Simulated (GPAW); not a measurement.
# Core-hole calculation of the S K edge in Na2S (Fm-3m)

Aim: the dependence of the S K near-edge features of Na2S (Fm-3m) on volume.

Calculated with GPAW 26.7.0; X-ray absorption from dipole matrix elements to empty bands, plane-wave PAW PBE.

Most raw output is cut from this account.

The database entry behind the starting cell differs from later determinations by our own check (about 0.15 % long), so it need not match the best structure at ambient conditions.

**1. Starting point**

It takes space group Fm-3m (No. 225, cubic). The conventional cell has a = 6.547 Å, b = 6.547 Å, c = 6.547 Å, α = 90.00°, β = 90.00°, γ = 90.00°. Nearest to S lie 8 Na at 2.83 Å. Na has 4 S at 2.83 Å nearest. Farther neighbours and most contacts between anions are not listed.

**2. Ground state of the crystal**

A plain self-consistent run shows whether there is a gap, which decides the set-up of the core-hole run.

Input file scf.py:

```python
import numpy as np
from ase import Atoms
from ase.parallel import parprint, paropen
from gpaw import GPAW, PW, FermiDirac, Mixer, MixerDif, setup_paths
from gpaw.test import gen
setup_paths.insert(0, '.')
gen('S', name='nch1s', xcname='PBE', corehole=(1, 0, 0), write_xml=True)
from gpaw.mpi import world
world.barrier()

atoms = Atoms('SNa2',
    cell=[[0, 3.2735, 3.2735],
     [3.2735, 0, 3.2735],
     [3.2735, 3.2735, 0]],
    scaled_positions=[[0, 0, 0],
     [0.75, 0.75, 0.75],
     [0.25, 0.25, 0.25]],
    pbc=True)
atoms.calc = calc = GPAW(legacy_gpaw=True, mode=PW(500), xc='PBE', setups={0: 'nch1s'},
    kpts={'size': (7, 7, 7), 'gamma': True}, occupations=FermiDirac(0.05),
    charge=0, mixer=Mixer(0.1, 5, 50), maxiter=150,
    convergence={'density': 0.0001}, txt='scf.txt')
energy = atoms.get_potential_energy() + calc.get_reference_energy()
ef = calc.get_fermi_level()
out = dict(energy=energy, fermi=ef, forces=atoms.get_forces().tolist())
parprint(f'all-electron energy {energy:.4f} eV, Fermi level {ef:.4f} eV')
ev = np.array([[calc.get_eigenvalues(k, s) for k in range(len(calc.get_ibz_k_points()))] for s in range(calc.get_number_of_spins())])
out['homo'], out['lumo'], out['counts'] = ev[ev < ef].max(), ev[ev > ef].min(), sorted(set((ev < ef).sum((0, 2)).tolist()))
out['filled'] = (ev[:, 0] < ef).sum(1).tolist()
import json
with paropen('out.json', 'w') as f:
    json.dump(out, f)
```

Started as:

```sh
$ OMP_NUM_THREADS=1 mpirun -n 2 gpaw python scf.py
```

Run time: 7.6 s. Hardware: 2 MPI ranks of Arm Neoverse V1, shared host; peak memory 0.18 GiB; 15 s of CPU time.

The mesh shows a gap of 2.49 eV, so the hole is first treated in a charged cell, without the excited electron.

**3. Supercell without a hole, the energy reference**

The photon energy needs a difference of total energies, so the cell and mesh of the coming hole run are first run without a hole.

Changes to scf.py since step 2:

```diff
@@ -10,12 +10,21 @@
 
-atoms = Atoms('SNa2',
-    cell=[[0, 3.2735, 3.2735],
-     [3.2735, 0, 3.2735],
-     [3.2735, 3.2735, 0]],
+atoms = Atoms('S4Na8',
+    cell=[[0, 0, 6.547],
+     [6.547, 0, 0],
+     [0, 6.547, 0]],
     scaled_positions=[[0, 0, 0],
+     [0, 0.5, 0.5],
+     [0.5, 0.5, 0],
+     [0.5, 0, 0.5],
      [0.75, 0.75, 0.75],
-     [0.25, 0.25, 0.25]],
+     [0.75, 0.25, 0.25],
+     [0.25, 0.25, 0.75],
+     [0.25, 0.75, 0.25],
+     [0.25, 0.25, 0.25],
+     [0.25, 0.75, 0.75],
+     [0.75, 0.75, 0.25],
+     [0.75, 0.25, 0.75]],
     pbc=True)
 atoms.calc = calc = GPAW(legacy_gpaw=True, mode=PW(500), xc='PBE', setups={0: 'nch1s'},
-    kpts={'size': (7, 7, 7), 'gamma': True}, occupations=FermiDirac(0.05),
+    kpts={'size': (3, 3, 3), 'gamma': True}, occupations=FermiDirac(0.02),
     charge=0, mixer=Mixer(0.1, 5, 50), maxiter=150,
```

Run time: 20 s. Hardware: 2 MPI ranks; peak memory 0.29 GiB.

Reference energy: -78819.329 eV with the cores included.

**4. Spectrum with FCH, S atom 1**

The holes are 6.5 Å apart. In GPAW the data set carries the hole's charge, so charge=0 means a charged cell and charge=-1 a neutral one. The excited electron is left out and a uniform background balances the charge. After the field has converged, empty bands are computed with the density fixed and the dipole matrix elements are summed.

The absorber has 8 Na at 2.83 Å (cubic, site symmetry m-3m).

Input file xas.py:

```python
import numpy as np
from ase import Atoms
from ase.parallel import parprint, paropen
from gpaw import GPAW, PW, FermiDirac, Mixer, MixerDif, setup_paths
from gpaw.test import gen
setup_paths.insert(0, '.')
gen('S', name='fch1s', xcname='PBE', corehole=(1, 0, 1), write_xml=True)
from gpaw.mpi import world
world.barrier()

atoms = Atoms('S4Na8',
    cell=[[0, 0, 6.547],
     [6.547, 0, 0],
     [0, 6.547, 0]],
    scaled_positions=[[0, 0, 0],
     [0, 0.5, 0.5],
     [0.5, 0.5, 0],
     [0.5, 0, 0.5],
     [0.75, 0.75, 0.75],
     [0.75, 0.25, 0.25],
     [0.25, 0.25, 0.75],
     [0.25, 0.75, 0.25],
     [0.25, 0.25, 0.25],
     [0.25, 0.75, 0.75],
     [0.75, 0.75, 0.25],
     [0.75, 0.25, 0.75]],
    pbc=True)
atoms.calc = calc = GPAW(legacy_gpaw=True, mode=PW(500), xc='PBE', setups={0: 'fch1s'},
    kpts={'size': (3, 3, 3), 'gamma': True}, occupations=FermiDirac(0.02),
    charge=0, mixer=Mixer(0.1, 5, 50), maxiter=150,
    convergence={'density': 0.0001}, txt='scf.txt')
energy = atoms.get_potential_energy() + calc.get_reference_energy()
ef = calc.get_fermi_level()
out = dict(energy=energy, fermi=ef, forces=atoms.get_forces().tolist())
parprint(f'all-electron energy {energy:.4f} eV, Fermi level {ef:.4f} eV')
ev = np.array([[calc.get_eigenvalues(k, s) for k in range(len(calc.get_ibz_k_points()))] for s in range(calc.get_number_of_spins())])
out['homo'], out['lumo'], out['counts'] = ev[ev < ef].max(), ev[ev > ef].min(), sorted(set((ev < ef).sum((0, 2)).tolist()))
out['filled'] = (ev[:, 0] < ef).sum(1).tolist()

from ase.units import Ha
from gpaw.xas import dipole_matrix_elements
nb = int(calc.get_number_of_electrons() / 2) + 169
top, nb = nb, nb + 8 + nb // 12
nscf = calc.fixed_density(kpts={'size': (3, 3, 3), 'gamma': True}, nbands=nb,
    convergence={'bands': top, 'eigenstates': 1e-5}, maxiter=60, txt='nscf.txt')
cell = atoms.cell.array
ops = [cell.T @ U.T @ np.linalg.inv(cell.T) for U in nscf.wfs.kd.symmetry.op_scc]
filled = [40]  # bands filled in the ground state, by spin
E = np.arange(-6, 34, 0.1)
fwhm = np.interp(E, [4, 25], [0.9, 3.5])
Y, X, zero, highest = 0, 0, 1e9, 1e9
for spin in range(nscf.get_number_of_spins()):
    wfs = nscf.wfs
    A = dipole_matrix_elements(wfs.setups[0])
    eps = np.zeros((wfs.kd.nibzkpts, nb))
    d = np.zeros((3, A.shape[1], wfs.kd.nibzkpts, nb), complex)
    for kpt in wfs.kpt_u:
        if kpt.s == spin and 0 in kpt.P_ani:
            eps[kpt.k] = kpt.eps_n * Ha
            d[:, :, kpt.k] = (kpt.weight * wfs.nspins / 2) ** 0.5 * np.inner(A, kpt.P_ani[0])
    world.sum(eps)
    world.sum(d)
    T = np.einsum('amkn,bmkn->abkn', d, d.conj()).real
    T = sum(np.einsum('ai,ijkn,bj->abkn', R, T, R) for R in ops) / len(ops)
    empty = np.ones_like(eps, bool) & (np.arange(nb) >= filled[spin])
    zero, highest = min(zero, eps[empty].min()), min(highest, eps[:, top - 1].min())
    lines = [(eps, T, empty)] if spin == 0 else lines + [(eps, T, empty)]
for eps, T, empty in lines:
    f = np.einsum('aakn->akn', T).reshape(3, -1)
    x = eps.ravel() - zero
    w = np.interp(x, E, fwhm) / 2.35482
    g = np.exp(-0.5 * ((E[:, None] - x) / w) ** 2) / (w * (2 * np.pi) ** 0.5)
    Y = Y + (f * empty.ravel()) @ g.T
    X = X + (f * ~empty.ravel()) @ g.T
out.update(E=E.round(2).tolist(), xas=Y.tolist(), xes=X.tolist(), zero=zero, valid=highest - zero, nk=len(eps), nb=nb)
for i in range(0, len(E), 10):
    parprint(f'{E[i]:7.2f}', *(f'{v:10.3e}' for v in Y[:, i]))
import json
with paropen('out.json', 'w') as f:
    json.dump(out, f)
```

Started as:

```sh
$ OMP_NUM_THREADS=1 mpirun -n 2 gpaw python xas.py
```

The job ended after 1.8 min (2 MPI ranks; peak memory 0.45 GiB; 3.6 min of CPU time).

The S K spectrum, S atom 1, full core hole (charged cell) (energy from the lowest empty level; intensity scaled to a mean of 1 over the first 20 eV):

| E (eV) | intensity |
| --- | --- |
| -2.0 | 0.00 |
| -1.5 | 0.00 |
| -1.0 | 0.00 |
| -0.5 | 0.00 |
| 0.0 | 0.01 |
| 0.5 | 0.07 |
| 1.0 | 0.22 |
| 1.5 | 0.44 |
| 2.0 | 0.72 |
| 2.5 | 1.03 |
| 3.0 | 0.80 |
| 3.5 | 1.24 |
| 4.0 | 1.95 |
| 4.5 | 2.03 |
| 5.0 | 1.85 |
| 5.5 | 1.27 |
| 6.0 | 0.58 |
| 6.5 | 0.35 |
| 7.0 | 0.45 |
| 7.5 | 0.58 |
| 8.0 | 0.61 |
| 8.5 | 0.71 |
| 9.0 | 0.99 |
| 9.5 | 1.30 |
| 10.0 | 1.53 |
| 10.5 | 1.64 |
| 11.0 | 1.62 |
| 11.5 | 1.42 |
| 12.0 | 1.10 |
| 12.5 | 0.87 |
| 13.0 | 0.87 |
| 13.5 | 1.03 |
| 14.0 | 1.19 |
| 14.5 | 1.22 |
| 15.0 | 1.13 |
| 15.5 | 1.04 |
| 16.0 | 1.00 |
| 16.5 | 0.99 |
| 17.0 | 0.99 |
| 17.5 | 0.98 |
| 18.0 | 0.95 |
| 18.5 | 0.92 |
| 19.0 | 0.89 |
| 19.5 | 0.87 |
| 20.0 | 0.85 |
| 20.5 | 0.83 |
| 21.0 | 0.79 |
| 21.5 | 0.74 |
| 22.0 | 0.68 |
| 22.5 | 0.62 |
| 23.0 | 0.56 |
| 23.5 | 0.51 |
| 24.0 | 0.46 |
| 24.5 | 0.43 |
| 25.0 | 0.42 |
| 25.5 | 0.44 |
| 26.0 | 0.49 |
| 26.5 | 0.56 |
| 27.0 | 0.65 |
| 27.5 | 0.74 |
| 28.0 | 0.83 |
| 28.5 | 0.91 |
| 29.0 | 0.97 |
| 29.5 | 1.02 |
| 30.0 | 1.05 |
| 30.5 | 1.06 |
| 31.0 | 1.07 |
| 31.5 | 1.06 |
| 32.0 | 1.05 |

Main maxima below 24 eV (height): 2.5 eV (1.03), 4.3 eV (2.06), 10.7 eV (1.65) and 14.3 eV (1.22). A K edge sees empty p states on the absorber.

The hole costs E(hole) − E(ground) = 2479.70 eV, and the lowest empty level of the hole cell on the spectrum's mesh lies at 2.67 eV, which puts the zero at 2482.37 eV. One term is added: -16.94 eV, since the hole is spin-paired here and a spin-polarised one costs that much less in the free atom (computed apart). The photon energy is then 2465.43 eV. The functional and the charged cell's background leave an error of a few eV in such absolute values.

**5. Supercell without a hole, the energy reference**

The cell changes for the next run, so it gets a reference energy of its own.

The cell differs from the one that the last finished run ended in (a 6.547 → 6.344 Å, b 6.547 → 6.344 Å, c 6.547 → 6.344 Å).

Changes to scf.py since step 3:

```diff
@@ -11,5 +11,5 @@
 atoms = Atoms('S4Na8',
-    cell=[[0, 0, 6.547],
-     [6.547, 0, 0],
-     [0, 6.547, 0]],
+    cell=[[0, 0, 6.34438415],
+     [6.34438415, 0, 0],
+     [0, 6.34438415, 0]],
     scaled_positions=[[0, 0, 0],
```

Started as:

```sh
$ OMP_NUM_THREADS=1 mpirun -n 2 gpaw python scf.py
```

The job ended after 20 s (2 MPI ranks; peak memory 0.28 GiB).

Reference energy: -78819.042 eV with the cores included.

**6. Spectrum with FCH, S atom 1**

Shorter bonds are expected to push antibonding states and scattering resonances up, and longer ones down; the cell is scaled to test that.

Changed against the first core-hole run: volume scale from 1 to 0.91.

Changes to xas.py since step 4:

```diff
@@ -11,5 +11,5 @@
 atoms = Atoms('S4Na8',
-    cell=[[0, 0, 6.547],
-     [6.547, 0, 0],
-     [0, 6.547, 0]],
+    cell=[[0, 0, 6.34438415],
+     [6.34438415, 0, 0],
+     [0, 6.34438415, 0]],
     scaled_positions=[[0, 0, 0],
@@ -41,3 +41,3 @@
 from gpaw.xas import dipole_matrix_elements
-nb = int(calc.get_number_of_electrons() / 2) + 169
+nb = int(calc.get_number_of_electrons() / 2) + 154
 top, nb = nb, nb + 8 + nb // 12
```

Started as:

```sh
$ OMP_NUM_THREADS=1 mpirun -n 2 gpaw python xas.py
```

Run time: 98 s. Hardware: 2 MPI ranks; peak memory 0.43 GiB; 3.3 min of CPU time.

| E (eV) | first run | this run |
| --- | --- | --- |
| -2.0 | 0.00 | 0.00 |
| -1.0 | 0.00 | 0.00 |
| 0.0 | 0.01 | 0.01 |
| 1.0 | 0.22 | 0.23 |
| 2.0 | 0.72 | 0.72 |
| 3.0 | 0.80 | 0.72 |
| 4.0 | 1.95 | 1.66 |
| 5.0 | 1.85 | 1.88 |
| 6.0 | 0.58 | 0.90 |
| 7.0 | 0.45 | 0.35 |
| 8.0 | 0.61 | 0.58 |
| 9.0 | 0.99 | 0.81 |
| 10.0 | 1.53 | 1.38 |
| 11.0 | 1.62 | 1.58 |
| 12.0 | 1.10 | 1.42 |
| 13.0 | 0.87 | 0.84 |
| 14.0 | 1.19 | 0.97 |
| 15.0 | 1.13 | 1.21 |
| 16.0 | 1.00 | 1.06 |
| 17.0 | 0.99 | 1.01 |
| 18.0 | 0.95 | 1.04 |
| 19.0 | 0.89 | 1.01 |
| 20.0 | 0.85 | 0.93 |
| 21.0 | 0.79 | 0.87 |
| 22.0 | 0.68 | 0.80 |
| 23.0 | 0.56 | 0.69 |
| 24.0 | 0.46 | 0.57 |
| 25.0 | 0.42 | 0.45 |
| 26.0 | 0.49 | 0.39 |
| 27.0 | 0.65 | 0.41 |
| 28.0 | 0.83 | 0.51 |
| 29.0 | 0.97 | 0.65 |
| 30.0 | 1.05 | 0.79 |
| 31.0 | 1.07 | 0.91 |
| 32.0 | 1.05 | 0.99 |

Against the first run the r.m.s. difference is 14 %. A shift of +0.2 eV leaves 9 %. The highest intensity below 16 eV goes from 4.3 eV (2.06) to 4.5 eV (1.96).

The photon energy of the zero moves by +0.23 eV.

**7. Supercell without a hole, the energy reference**

The cell differs from the one that the last finished run ended in (a 6.344 → 6.481 Å, b 6.344 → 6.481 Å, c 6.344 → 6.481 Å).

Changes to scf.py since step 5:

```diff
@@ -11,5 +11,5 @@
 atoms = Atoms('S4Na8',
-    cell=[[0, 0, 6.34438415],
-     [6.34438415, 0, 0],
-     [0, 6.34438415, 0]],
+    cell=[[0, 0, 6.48086417],
+     [6.48086417, 0, 0],
+     [0, 6.48086417, 0]],
     scaled_positions=[[0, 0, 0],
```

Started as:

```sh
$ OMP_NUM_THREADS=1 mpirun -n 2 gpaw python scf.py
```

It took 20 s on 2 MPI ranks; peak memory 0.29 GiB.

Reference energy: -78819.291 eV with the cores included.

**8. Spectrum with FCH, S atom 1**

Changed against the first core-hole run: volume scale from 1 to 0.97.

Changes to xas.py since step 6:

```diff
@@ -11,5 +11,5 @@
 atoms = Atoms('S4Na8',
-    cell=[[0, 0, 6.34438415],
-     [6.34438415, 0, 0],
-     [0, 6.34438415, 0]],
+    cell=[[0, 0, 6.48086417],
+     [6.48086417, 0, 0],
+     [0, 6.48086417, 0]],
     scaled_positions=[[0, 0, 0],
@@ -41,3 +41,3 @@
 from gpaw.xas import dipole_matrix_elements
-nb = int(calc.get_number_of_electrons() / 2) + 154
+nb = int(calc.get_number_of_electrons() / 2) + 164
 top, nb = nb, nb + 8 + nb // 12
```

Started as:

```sh
$ OMP_NUM_THREADS=1 mpirun -n 2 gpaw python xas.py
```

Elapsed: 1.9 min, on 2 MPI ranks; peak memory 0.44 GiB; 3.8 min of CPU time.

| E (eV) | first run | this run |
| --- | --- | --- |
| -2.0 | 0.00 | 0.00 |
| -1.0 | 0.00 | 0.00 |
| 0.0 | 0.01 | 0.01 |
| 1.0 | 0.22 | 0.22 |
| 2.0 | 0.72 | 0.72 |
| 3.0 | 0.80 | 0.78 |
| 4.0 | 1.95 | 1.85 |
| 5.0 | 1.85 | 1.88 |
| 6.0 | 0.58 | 0.67 |
| 7.0 | 0.45 | 0.41 |
| 8.0 | 0.61 | 0.60 |
| 9.0 | 0.99 | 0.93 |
| 10.0 | 1.53 | 1.48 |
| 11.0 | 1.62 | 1.63 |
| 12.0 | 1.10 | 1.20 |
| 13.0 | 0.87 | 0.83 |
| 14.0 | 1.19 | 1.13 |
| 15.0 | 1.13 | 1.17 |
| 16.0 | 1.00 | 1.01 |
| 17.0 | 0.99 | 1.00 |
| 18.0 | 0.95 | 0.99 |
| 19.0 | 0.89 | 0.92 |
| 20.0 | 0.85 | 0.87 |
| 21.0 | 0.79 | 0.82 |
| 22.0 | 0.68 | 0.72 |
| 23.0 | 0.56 | 0.60 |
| 24.0 | 0.46 | 0.48 |
| 25.0 | 0.42 | 0.41 |
| 26.0 | 0.49 | 0.43 |
| 27.0 | 0.65 | 0.55 |
| 28.0 | 0.83 | 0.72 |
| 29.0 | 0.97 | 0.87 |
| 30.0 | 1.05 | 0.99 |
| 31.0 | 1.07 | 1.04 |
| 32.0 | 1.05 | 1.05 |

Against the first run the r.m.s. difference is 5 %. The highest intensity below 16 eV goes from 4.3 eV (2.06) to 4.4 eV (2.02).

The photon energy of the zero moves by +0.08 eV.

**9. Reference energy of the supercell**

The cell differs from the one that the last finished run ended in (a 6.481 → 6.612 Å, b 6.481 → 6.612 Å, c 6.481 → 6.612 Å).

Changes to scf.py since step 7:

```diff
@@ -11,5 +11,5 @@
 atoms = Atoms('S4Na8',
-    cell=[[0, 0, 6.48086417],
-     [6.48086417, 0, 0],
-     [0, 6.48086417, 0]],
+    cell=[[0, 0, 6.611826],
+     [6.611826, 0, 0],
+     [0, 6.611826, 0]],
     scaled_positions=[[0, 0, 0],
```

Started as:

```sh
$ OMP_NUM_THREADS=1 mpirun -n 2 gpaw python scf.py
```

It took 19 s on 2 MPI ranks; peak memory 0.29 GiB.

Reference energy: -78819.321 eV with the cores included.

**10. Spectrum with FCH, S atom 1**

Changed against the first core-hole run: volume scale from 1 to 1.03.

Changes to xas.py since step 8:

```diff
@@ -11,5 +11,5 @@
 atoms = Atoms('S4Na8',
-    cell=[[0, 0, 6.48086417],
-     [6.48086417, 0, 0],
-     [0, 6.48086417, 0]],
+    cell=[[0, 0, 6.611826],
+     [6.611826, 0, 0],
+     [0, 6.611826, 0]],
     scaled_positions=[[0, 0, 0],
@@ -41,3 +41,3 @@
 from gpaw.xas import dipole_matrix_elements
-nb = int(calc.get_number_of_electrons() / 2) + 164
+nb = int(calc.get_number_of_electrons() / 2) + 174
 top, nb = nb, nb + 8 + nb // 12
```

Started as:

```sh
$ OMP_NUM_THREADS=1 mpirun -n 2 gpaw python xas.py
```

The job ended after 1.9 min (2 MPI ranks; peak memory 0.46 GiB).

| E (eV) | first run | this run |
| --- | --- | --- |
| -2.0 | 0.00 | 0.00 |
| -1.0 | 0.00 | 0.00 |
| 0.0 | 0.01 | 0.01 |
| 1.0 | 0.22 | 0.22 |
| 2.0 | 0.72 | 0.73 |
| 3.0 | 0.80 | 0.82 |
| 4.0 | 1.95 | 2.04 |
| 5.0 | 1.85 | 1.80 |
| 6.0 | 0.58 | 0.52 |
| 7.0 | 0.45 | 0.49 |
| 8.0 | 0.61 | 0.62 |
| 9.0 | 0.99 | 1.05 |
| 10.0 | 1.53 | 1.58 |
| 11.0 | 1.62 | 1.58 |
| 12.0 | 1.10 | 1.02 |
| 13.0 | 0.87 | 0.93 |
| 14.0 | 1.19 | 1.22 |
| 15.0 | 1.13 | 1.09 |
| 16.0 | 1.00 | 0.99 |
| 17.0 | 0.99 | 0.97 |
| 18.0 | 0.95 | 0.92 |
| 19.0 | 0.89 | 0.87 |
| 20.0 | 0.85 | 0.84 |
| 21.0 | 0.79 | 0.76 |
| 22.0 | 0.68 | 0.65 |
| 23.0 | 0.56 | 0.53 |
| 24.0 | 0.46 | 0.44 |
| 25.0 | 0.42 | 0.45 |
| 26.0 | 0.49 | 0.58 |
| 27.0 | 0.65 | 0.76 |
| 28.0 | 0.83 | 0.94 |
| 29.0 | 0.97 | 1.05 |
| 30.0 | 1.05 | 1.08 |
| 31.0 | 1.07 | 1.07 |
| 32.0 | 1.05 | 1.04 |

The scaled spectrum changes by 4 % r.m.s. The highest intensity below 16 eV goes from 4.3 eV (2.06) to 4.2 eV (2.10).

The photon energy of the zero moves by -0.07 eV.

**11. The volumes side by side**

| volume | nearest distance (Å) | shift of the zero (eV) | maximum 1 (eV above own zero) | maximum 2 (eV above own zero) | maximum 3 (eV above own zero) | maximum 4 (eV above own zero) |
| --- | --- | --- | --- | --- | --- | --- |
| 0.91 | 2.747 | +0.23 | 2.5 | 4.5 | 11.3 | 15.0 |
| 0.97 | 2.806 | +0.08 | 2.5 | 4.4 | 10.9 | 14.5 |
| 1 | 2.835 | +0.00 | 2.5 | 4.3 | 10.7 | 14.3 |
| 1.03 | 2.863 | -0.07 | 2.5 | 4.2 | 10.5 | 14.1 |

The curves, each shifted by its zero's change so that they share one photon-energy axis, counted from the zero at V × 1:

| E (eV) | V × 0.91 | V × 0.97 | V × 1 | V × 1.03 |
| --- | --- | --- | --- | --- |
| -2.0 | 0.00 | 0.00 | 0.00 | 0.00 |
| -1.0 | 0.00 | 0.00 | 0.00 | 0.00 |
| 0.0 | 0.00 | 0.00 | 0.01 | 0.01 |
| 1.0 | 0.14 | 0.19 | 0.22 | 0.24 |
| 2.0 | 0.62 | 0.67 | 0.72 | 0.79 |
| 3.0 | 0.81 | 0.80 | 0.80 | 0.83 |
| 4.0 | 1.36 | 1.77 | 1.95 | 2.08 |
| 5.0 | 1.92 | 1.91 | 1.85 | 1.73 |
| 6.0 | 1.26 | 0.77 | 0.58 | 0.47 |
| 7.0 | 0.33 | 0.39 | 0.45 | 0.51 |
| 8.0 | 0.55 | 0.60 | 0.61 | 0.63 |
| 9.0 | 0.70 | 0.88 | 0.99 | 1.09 |
| 10.0 | 1.28 | 1.45 | 1.53 | 1.60 |
| 11.0 | 1.55 | 1.63 | 1.62 | 1.56 |
| 12.0 | 1.53 | 1.25 | 1.10 | 0.98 |
| 13.0 | 0.94 | 0.82 | 0.87 | 0.95 |
| 14.0 | 0.88 | 1.11 | 1.19 | 1.22 |
| 15.0 | 1.20 | 1.19 | 1.13 | 1.08 |
| 16.0 | 1.11 | 1.02 | 1.00 | 0.99 |
| 17.0 | 1.00 | 1.00 | 0.99 | 0.96 |
| 18.0 | 1.04 | 0.99 | 0.95 | 0.92 |
| 19.0 | 1.02 | 0.93 | 0.89 | 0.87 |
| 20.0 | 0.95 | 0.87 | 0.85 | 0.83 |
| 21.0 | 0.89 | 0.82 | 0.79 | 0.75 |
| 22.0 | 0.82 | 0.73 | 0.68 | 0.64 |
| 23.0 | 0.72 | 0.61 | 0.56 | 0.52 |
| 24.0 | 0.59 | 0.49 | 0.46 | 0.44 |
| 25.0 | 0.48 | 0.41 | 0.42 | 0.46 |
| 26.0 | 0.40 | 0.43 | 0.49 | 0.59 |
| 27.0 | 0.40 | 0.54 | 0.65 | 0.78 |
| 28.0 | 0.48 | 0.70 | 0.83 | 0.95 |
| 29.0 | 0.62 | 0.86 | 0.97 | 1.05 |
| 30.0 | 0.76 | 0.98 | 1.05 | 1.08 |
| 31.0 | 0.88 | 1.04 | 1.07 | 1.07 |
| 32.0 | 0.97 | 1.05 | 1.05 | 1.04 |

**12. Summary of results**

```yaml
absorber_and_edge: S K, atom 1 of the ground-state input (counted from 1)
surroundings: 8 Na at 2.83 Å (cubic, site symmetry m-3m)
highest_intensity_below_16_ev: 4.3 eV above the zero, height 2.06
photon_energy_of_the_zero_with_the_added_terms: 2465.4 eV (raw 2482.4 eV; uncertain by a few eV)
```

In words: From V × 0.91 to V × 1.03 the nearest distance grows by 0.116 Å and the zero moves by -0.30 eV. Above their own zero, the maxima move from 2.5 to 2.5 eV, from 4.5 to 4.2 eV, from 11.3 to 10.5 eV and from 15.0 to 14.1 eV. The S K edge of atom 1, with 8 Na at 2.83 Å (cubic, site symmetry m-3m), has its highest intensity of the first 16 eV at 4.3 eV above the zero, near 2470 eV in photon energy (uncertain by a few eV), 2.1 times the mean level of the first 20 eV (Gaussian full width 0.9 eV up to 4 eV, rising linearly to 3.5 eV at 25 eV). The mesh is coarse (0.32 Å⁻¹ between points), so small maxima may be mesh ripples. Lifetime broadening is put in by hand, and intensities beyond about 20 eV depend on it and on the partial waves; weight that the partial waves miss at high energy is lost. The structure is a published determination, not relaxed.

[Logs are printed without paths, hosts, clocks, repeated set-up lines and the standing remarks that a program may print on its own settings, such as how far it seeks lower states.]

[Hosts, paths, dates, database ids (printed as entryN), source tags and the programs' standing remarks are cut or masked in the printed files.]

[Lists of maxima count a maximum above −3 eV only where it reaches 4 % of the highest in the window and stands out from its surroundings by 2 % of it (1.5 % where it reaches 55 %); shoulders and weaker maxima are passed over, and of the rest the first, up to two pre-edge ones and the few strongest are named.]
